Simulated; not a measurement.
# AlN (P6_3mc): Sc_Al, q = 0, part 2 of 2

One charge state (0) of a substitutional impurity in AlN (P6_3mc), run in a cell of 72 host atoms with 1 Al taken out and 1 Sc put in.

Plane-wave PAW DFT, r2SCAN and HSE06; relaxation and single points of a defect supercell.

So far: The structure; Relaxing the atoms, r2SCAN.

### Step 3. Relaxation, HSE06

Level of this step: plane-wave PAW DFT, HSE06; relaxation of all atoms of a supercell; PAW set soft_1.

A change of functional changes the forces, most of all where a carrier localises, so the structure is relaxed again under HSE06.

Input file q0.hrelax/input.yaml:

```yaml
crystal:
  checkpoint: "../q0.relax.run"
  host: checkpoint
basis:
  ecutwfc: 420
  xc_grid: 2
hamiltonian:
  xc: hse06
  pseudopotentials: { kind: paw, paw: { folder: soft_1 } }
kpoints:
  mp_grid: { grid: [1, 1, 1], shift: [0.25, 0.25, 0.25] }
scf:
  occupations: { method: fixed }
  max_iter: 100
output:
  forces: true
  charged_corrections:
    epsilon: [4.49, 4.49, 4.72]
    static_epsilon: [8.15, 8.15, 9.65]
    defect_position: [0.444444, 0.555556, 0.499602]
relax:
  f_tol: 0.03
  max_steps: 40
  escape_saddle: false
checkpoint:
  write: "../q0.hrelax.run"
  compress: false
  write_wavefunctions: true
  write_every: 100000
```

Launch:

```
> dft run input.yaml --threads 8 --pin off --max-ram 18841MiB --backend cpu --events-out ev --progress --plain --runs-dir out
```

Numbers of over 12 decimals in the logs are rounded to 6 here.

What it wrote:

```text
[...]
Warning: kpoints.mp_grid.shift: disabling space-group detection — at a shift other than 0 and half a step a hybrid functional's run that is held to the crystal's symmetry can end above its lowest state, and by default nothing tells of it, so the full k-mesh [...]
crystal.checkpoint: the structure is that of <dir>, a `relax` run, at its step 6: its result, under r2scan at a charge of 0 e; 72 atoms read, 0 with a starting moment; this deck's functional is hse06; no density is read with it (checkpoint.read); [...]
exact exchange: scf.exx.singularity resolves to wigner_seitz, which cuts the screened interaction at the faces of the exchange supercell's Wigner-Seitz cell, so that each pair interacts once, at the shortest of its separations (the periodic images that this [...]
[...]
davidson cushion auto → on  (no smearing: the cushion is to keep the highest requested band from converging to the state above it; pin scf.eigensolver.cushion to override)
Crystal: 72 atoms, lattice volume = 748.907 Å³
Basis set: ecut = 420 eV, 14685 PW (Γ), exchange–correlation on 128×128×144 points (8 copies of the dense FFT grid, shifted against one another)
Bands: 220, of which v1, the nominal top of the filled ones, is band 148 counted from 1 (147 counted from 0)
Symmetry: 1 space group operations
k-points: 1
[...]
SCF iter   1: F=—  HF=-34924.763636 eV  |F-HF|=—  |Δ(HF+E_count)|=         —  Δρ=1.38e-1  dr2=1.77e2  ethr=1.00e-1  ⟨swp⟩=5.0  Hψ=834  notcnv=0
[...]
SCF iter  12: F=-34871.868877 eV  HF=-34871.868877 eV  |F-HF|=1.96e-8  |Δ(HF+E_count)|=   6.25e-8  Δρ=2.19e-6  dr2=3.80e-8  ethr=1.84e-10  ⟨swp⟩=4.0  Hψ=607  notcnv=0
SCF 1 converged in 12 iterations: F = -34871.868877 eV  dr2 = 3.80e-8
[...]
Exchange kernel: α = 0.2500, screened, ω = 0.2079 Å⁻¹, Wigner–Seitz truncation, v(0) = 858.6100 eV·Å³, q-mesh 1×1×1, nearest image of the exchange supercell L = 9.32 Å, pair-density grid 45×45×48, without the augmentation charges, whose exchange is taken in [...]
Frozen-core exchange: fock
[...]
SCF iter   7: F=-34888.865212 eV  HF=-34888.865216 eV  |F-HF|=4.59e-6  |Δ(HF+E_count)|=   4.09e-5  Δρ=3.13e-5  dr2=1.00e-5  ethr=5.83e-8  ⟨swp⟩=4.0  Hψ=574  notcnv=0
SCF 2 stopped early in 7 iterations: F = -34888.865212 eV  dr2 = 1.00e-5
  Residual-converged pass: ⟨swp⟩=3.0  Hψ=560  notcnv=0  max |occ|·‖R‖ = 6.0e-6 eV (tolerance 6.7e-6 eV)  dr2=1.02e-5  dr2_onsite=1.66e-6  max |Δocc| = 0.0e0
hybrid outer 1: dexx = +1.090e-1 eV, tail = 6.33e-5 eV
SCF iter   1: F=—  HF=-34888.864559 eV  |F-HF|=—  |Δ(HF+E_count)|=         —  Δρ=2.77e-5  dr2=7.76e-6  ethr=1.07e-7  ⟨swp⟩=7.0  Hψ=537  notcnv=0
[...]
SCF iter   4: F=-34888.864559 eV  HF=-34888.864559 eV  |F-HF|=3.70e-9  |Δ(HF+E_count)|=   4.26e-9  Δρ=1.99e-6  dr2=1.33e-8  ethr=3.80e-11  ⟨swp⟩=3.0  Hψ=533  notcnv=0
SCF 3 converged in 4 iterations: F = -34888.864559 eV  dr2 = 1.33e-8
[...]
hybrid outer 2: dexx = +6.234e-7 eV, tail = 3.23e-8 eV, Δε = 2.62e-3 eV (about 7.28e-5 eV left of the loop's levels), ΔF = 6.16e-3 eV/Å (tail 6.09e-4)
relax step   1: F+E_penalty+E_count = -34888.86455868 eV  Δ(F+E_penalty+E_count) = +0.000e0 eV  max|allowed force component| = 7.845e-2 eV/Å  Δτ_max = 0.0000 Å  (23 SCF iters, accepted)
[...]
SCF iter   9: F=-34888.865251 eV  HF=-34888.865251 eV  |F-HF|=3.18e-8  |Δ(HF+E_count)|=   1.69e-7  Δρ=2.09e-6  dr2=1.06e-7  ethr=1.75e-10  ⟨swp⟩=5.0  Hψ=610  notcnv=0
SCF 4 stopped early in 9 iterations: F = -34888.865251 eV  dr2 = 1.06e-7
[...]
hybrid outer 1: dexx = +1.400e-3 eV, tail = 7.00e-7 eV
SCF iter   1: F=—  HF=-34888.865235 eV  |F-HF|=—  |Δ(HF+E_count)|=         —  Δρ=2.77e-6  dr2=1.22e-7  ethr=1.18e-9  ⟨swp⟩=8.0  Hψ=589  notcnv=0
SCF iter   2: F=-34888.865235 eV  HF=-34888.865235 eV  |F-HF|=9.46e-10  |Δ(HF+E_count)|=   3.15e-8  Δρ=8.85e-7  dr2=3.78e-9  ethr=3.86e-11  ⟨swp⟩=5.0  Hψ=606  notcnv=0
SCF 5 converged in 2 iterations: F = -34888.865235 eV  dr2 = 3.78e-9
[...]
relax step   2: F+E_penalty+E_count = -34888.86523478 eV  Δ(F+E_penalty+E_count) = -6.761e-4 eV  max|allowed force component| = 1.696e-2 eV/Å  Δτ_max = 0.0031 Å  (11 SCF iters, accepted)
hybrid SCF converged: 2 outer / 11 inner (+0 warm-up), last move |dexx| = 1.11e-8 eV, tail = 7.97e-9 eV
Stability not checked: this state was not tested for a lower state beside it, because the functional holds exact exchange (a hybrid, or Hartree-Fock), whose exchange loop this test does not read (fock_operator; see scf.lower_state_search)
Free energy (F): -34888.865235 eV
[...]
Internal energy: -34888.865235 eV  (E = F + TS)
E sigma→0 (E₀):  -34888.865235 eV
Fermi energy:    6.155338 eV
[...]
--- Forces (eV/Å), atoms counted from 1 ---
  atom   1  Al     0.00014321    -0.00121378    -0.00024883
  atom   2  Al    -0.00595713    -0.00113961    -0.00143650
  [... 6 atoms left out ...]
  atom   9  Al    -0.00699691    -0.00423978    -0.01695594
  [... 1 atom left out ...]
  atom  11  N      0.01346933     0.00355584     0.01499239
  [... 1 atom left out ...]
  atom  13  Al     0.00202044     0.00088615     0.00101192
  [... 19 atoms left out ...]
  atom  33  Al     0.00487414    -0.00336271    -0.01445429
  atom  34  Sc    -0.00070908     0.00076576    -0.00838390
  atom  35  N     -0.01274968     0.00614161     0.01508965
  atom  36  N      0.00042082     0.00039779     0.00200520
  atom  37  Al    -0.00192834    -0.00077214    -0.00216036
  [... 2 atoms left out ...]
  atom  40  N     -0.00011451    -0.00149359    -0.00837345
  [... 2 atoms left out ...]
  atom  43  N      0.00216172    -0.01183056     0.01349877
  [... 29 atoms left out ...]
  max |Σ_I F_I| component: 3.51e-4 eV/Å
--- Band table (eV) ---
[...]
guard bands above this table: 20 of the run's 220 bands. The solve was not asked for them (output.publish_guard_bands: true or output.eigenvalues: true publishes all)
--- Relaxed structure (2 steps of the walk, 2 accepted, 0 SCFs on fresh bases) ---
  F+E_penalty+E_count = -34888.86523478 eV   max|allowed force component| = 1.696e-2 eV/Å
  atoms:
    - { symbol: Al, position: [0.222090, 0.111475, 0.249922] }
    - { symbol: Al, position: [0.107585, 0.220427, 0.499828] }
    [... 6 atoms left out ...]
    - { symbol: Al, position: [0.217764, 0.442805, 0.247256] }
    [... 1 atom left out ...]
    - { symbol: N, position: [0.204243, 0.436367, 0.435320] }
    [... 1 atom left out ...]
    - { symbol: Al, position: [0.220761, 0.444245, 0.753620] }
    [... 19 atoms left out ...]
    - { symbol: Al, position: [0.557718, 0.442604, 0.247061] }
    - { symbol: Sc, position: [0.444592, 0.555685, 0.495277] }
    - { symbol: N, position: [0.564224, 0.436084, 0.435287] }
    - { symbol: N, position: [0.444548, 0.555747, 0.194832] }
    - { symbol: Al, position: [0.556194, 0.444169, 0.753737] }
    [... 2 atoms left out ...]
    - { symbol: N, position: [0.444582, 0.555802, 0.702622] }
    [... 2 atoms left out ...]
    - { symbol: N, position: [0.563947, 0.796050, 0.435356] }
    [... 29 atoms left out ...]
```

Run time: 2.4 min. Hardware: 8 threads of Arm Neoverse V1, shared host; peak memory 1.9 GiB.

No atom moved by 0.005 Å in the relaxation.

The largest force component ends at 0.0170 eV/Å, within the tolerance of 0.03 eV/Å. The energy fell by 0.00 eV.

Neighbours of Sc34 at the end:

| atom | distance (Å) |
| --- | --- |
| N35 | 2.021 |
| N11 | 2.030 |
| N43 | 2.030 |
| N40 | 2.064 |
| N36 | 2.991 |
| Al33 | 3.073 |
| Al9 | 3.074 |
| Al41 | 3.074 |
| Al26 | 3.131 |
| Al58 | 3.131 |
| Al2 | 3.133 |
| Al66 | 3.133 |

### Step 4. Single point on the relaxed structure

This run also reports how far each state near the gap is spread.

Input file q0.hyb/input.yaml:

```yaml
crystal:
  checkpoint: "../q0.hrelax.run"
  host: checkpoint
basis:
  ecutwfc: 420
  xc_grid: 2
hamiltonian:
  xc: hse06
  pseudopotentials: { kind: paw, paw: { folder: soft_1 } }
kpoints:
  mp_grid: { grid: [1, 1, 1], shift: [0.25, 0.25, 0.25] }
scf:
  occupations: { method: fixed }
  max_iter: 100
output:
  forces: true
  charged_corrections:
    epsilon: [4.49, 4.49, 4.72]
    static_epsilon: [8.15, 8.15, 9.65]
    defect_position: [0.444444, 0.555556, 0.499602]
  eigenvalues: true
  eigenstates: { localisation: true }
  populations: true
checkpoint:
  read: "../q0.hrelax.run"
  write: "../q0.hyb.run"
  compress: false
  write_wavefunctions: false
  write_every: 100000
```

What it wrote:

```text
[...]
Crystal: 72 atoms, lattice volume = 748.907 Å³
Basis set: ecut = 420 eV, 14685 PW (Γ), exchange–correlation on 128×128×144 points (8 copies of the dense FFT grid, shifted against one another)
Bands: 220, of which v1, the nominal top of the filled ones, is band 148 counted from 1 (147 counted from 0)
Symmetry: 1 space group operations
k-points: 1
[...]
Stability of the state it starts from, as read at its close in the unpolarized treatment: not read, because the functional holds exact exchange (a hybrid, or Hartree-Fock), whose exchange loop this test does not read (fock_operator)
[...]
Frozen-core exchange: fock
[...]
SCF iter   2: F=-34888.865235 eV  HF=-34888.865235 eV  |F-HF|=9.46e-10  |Δ(HF+E_count)|=  8.37e-10  Δρ=5.51e-7  dr2=1.43e-9  ethr=5.39e-12 (applied; sched 1.10e-12)  ⟨swp⟩=3.0  Hψ=553  notcnv=0
SCF 1 converged in 2 iterations: F = -34888.865235 eV  dr2 = 1.43e-9
[...]
[... 19 atoms left out ...]
  atom  33  Al     0.00488885    -0.00337116    -0.01445854
  atom  34  Sc    -0.00080731     0.00093561    -0.00856655
  atom  35  N     -0.01253165     0.00601365     0.01503919
  atom  36  N      0.00042048     0.00038775     0.00187372
  atom  37  Al    -0.00192234    -0.00077641    -0.00214045
  [... 2 atoms left out ...]
  atom  40  N     -0.00011545    -0.00149947    -0.00824061
  [... 2 atoms left out ...]
  atom  43  N      0.00216532    -0.01158218     0.01343641
  [... 29 atoms left out ...]
  max |Σ_I F_I| component: 2.18e-5 eV/Å
--- Band table (eV) ---
[...]
--- Löwdin populations: 72 sites ---
  site symbol       q [e]
     0     Al      1.8851
     1     Al      1.8922
  [... 6 atoms left out ...]
     8     Al      1.8998
  [... 1 atom left out ...]
    10      N      6.0083
  [... 1 atom left out ...]
    12     Al      1.9033
  [... 19 atoms left out ...]
    32     Al      1.8992
    33     Sc      9.8565
    34      N      5.9985
    35      N      6.0387
    36     Al      1.9030
  [... 2 atoms left out ...]
    39      N      6.0027
  [... 2 atoms left out ...]
    42      N      6.0082
  [... 29 atoms left out ...]
  spilling = 0.008115 (of n_electrons = 296.000000)
[key lines of the parts left out:]
Free energy (F): -34888.865235 eV
Fermi energy:    6.155337 eV
```

Wall time 58 s (8 threads); peak memory 2.1 GiB; 7.2 min of CPU time.

From eigenstates.tsv, first k-point; energies on the run's zero. The participation number counts the atoms that a state is spread over, of 72; bands count from 0.

| spin | band | energy (eV) | occupation | participation | largest share on | share |
| --- | --- | --- | --- | --- | --- | --- |
| both | 142 | 5.847 | 2.00 | 21.4 | N11 | 0.15 |
| both | 143 | 5.921 | 2.00 | 43.4 | N19 | 0.04 |
| both | 144 | 5.996 | 2.00 | 35.1 | N43 | 0.07 |
| both | 145 | 6.040 | 2.00 | 37.9 | N15 | 0.05 |
| both | 146 | 6.081 | 2.00 | 20.5 | N35 | 0.14 |
| both | 147 | 6.155 | 2.00 | 45.7 | N43 | 0.04 |
| both | 148 | 12.521 | 0.00 | 9.7 | Sc34 | 0.30 |
| both | 149 | 12.704 | 0.00 | 7.5 | Sc34 | 0.35 |
| both | 150 | 12.914 | 0.00 | 6.9 | Sc34 | 0.36 |
| both | 151 | 13.008 | 0.00 | 15.7 | Sc34 | 0.22 |
| both | 152 | 13.066 | 0.00 | 7.0 | Sc34 | 0.36 |

Under HSE06 at one point at (¼, ¼, ¼), the highest filled state is spread over 46 of 72 atoms, and the lowest empty one, 6.37 eV above it, is spread over 10 of 72 atoms.

Valence electrons by atom (Löwdin), nearest atoms first, with the excess over far atoms of the same element, which can also hold differences between inequivalent host sites (the log counts sites from 0):

| atom | distance from the centre (Å) | electrons | excess |
| --- | --- | --- | --- |
| Sc34 | 0.04 | 9.856 | - |
| N40 | 2.02 | 6.003 | -0.048 |
| N35 | 2.03 | 5.999 | -0.052 |
| N11 | 2.04 | 6.008 | -0.042 |
| N43 | 2.04 | 6.008 | -0.042 |
| N36 | 3.03 | 6.039 | -0.012 |
| Al37 | 3.11 | 1.903 | 0.018 |
| Al13 | 3.11 | 1.903 | 0.018 |

### Step 5. Summary of results

```
charge                                                                 : 0
total moment                                                           : none, the run has no spin polarisation
energy gained in the first finished relaxation of this state as set up : 3.41 eV, from the randomly displaced start
largest displacement from the ideal sites (HSE06)                      : 0.15 Å, counted against the far atoms
neighbours of Sc34 (HSE06)                                             : N 2.02, N 2.03, N 2.03, N 2.06, N 2.99, Al 3.07, Al 3.07, Al 3.07, Al 3.13, Al 3.13 Å
move of Sc34 off its site                                              : 0.05 Å
highest filled state at the first k-point                              : spread over 46 of 72 atoms
lowest empty state at the first k-point                                : 6.37 eV above it, spread over 10 of 72 atoms
```

What this shows: At charge 0 the cell relaxes by 3.41 eV from its start (a figure that depends in part on that start) in its first finished relaxation; after the last one (HSE06) atoms stand up to 0.15 Å from the ideal sites; at the first k-point the highest filled state is spread over 46 of 72 atoms and the lowest empty one lies 6.37 eV above it. The energy fell by 3.409 eV from the randomly displaced start; against the sites as typed, N11 ends farthest off, by 0.16 Å, once the mean shift is taken out. What this leaves open: one k-point off the zone centre stands for the whole zone.

[Logs are printed without paths, hosts, clocks, repeated set-up lines and the standing remarks that a program may print on its own settings, such as how far it seeks lower states.]

[Hosts, paths, dates, database ids (printed as entryN), source tags and the programs' standing remarks are cut or masked in the printed files.]

[A defect's name tells the site on which it was built; relaxed atoms can leave that site.]

[For some hosts the program warned that the k-mesh of the response run may be too coarse for force constants and the static dielectric constant; such warnings are not shown here.]
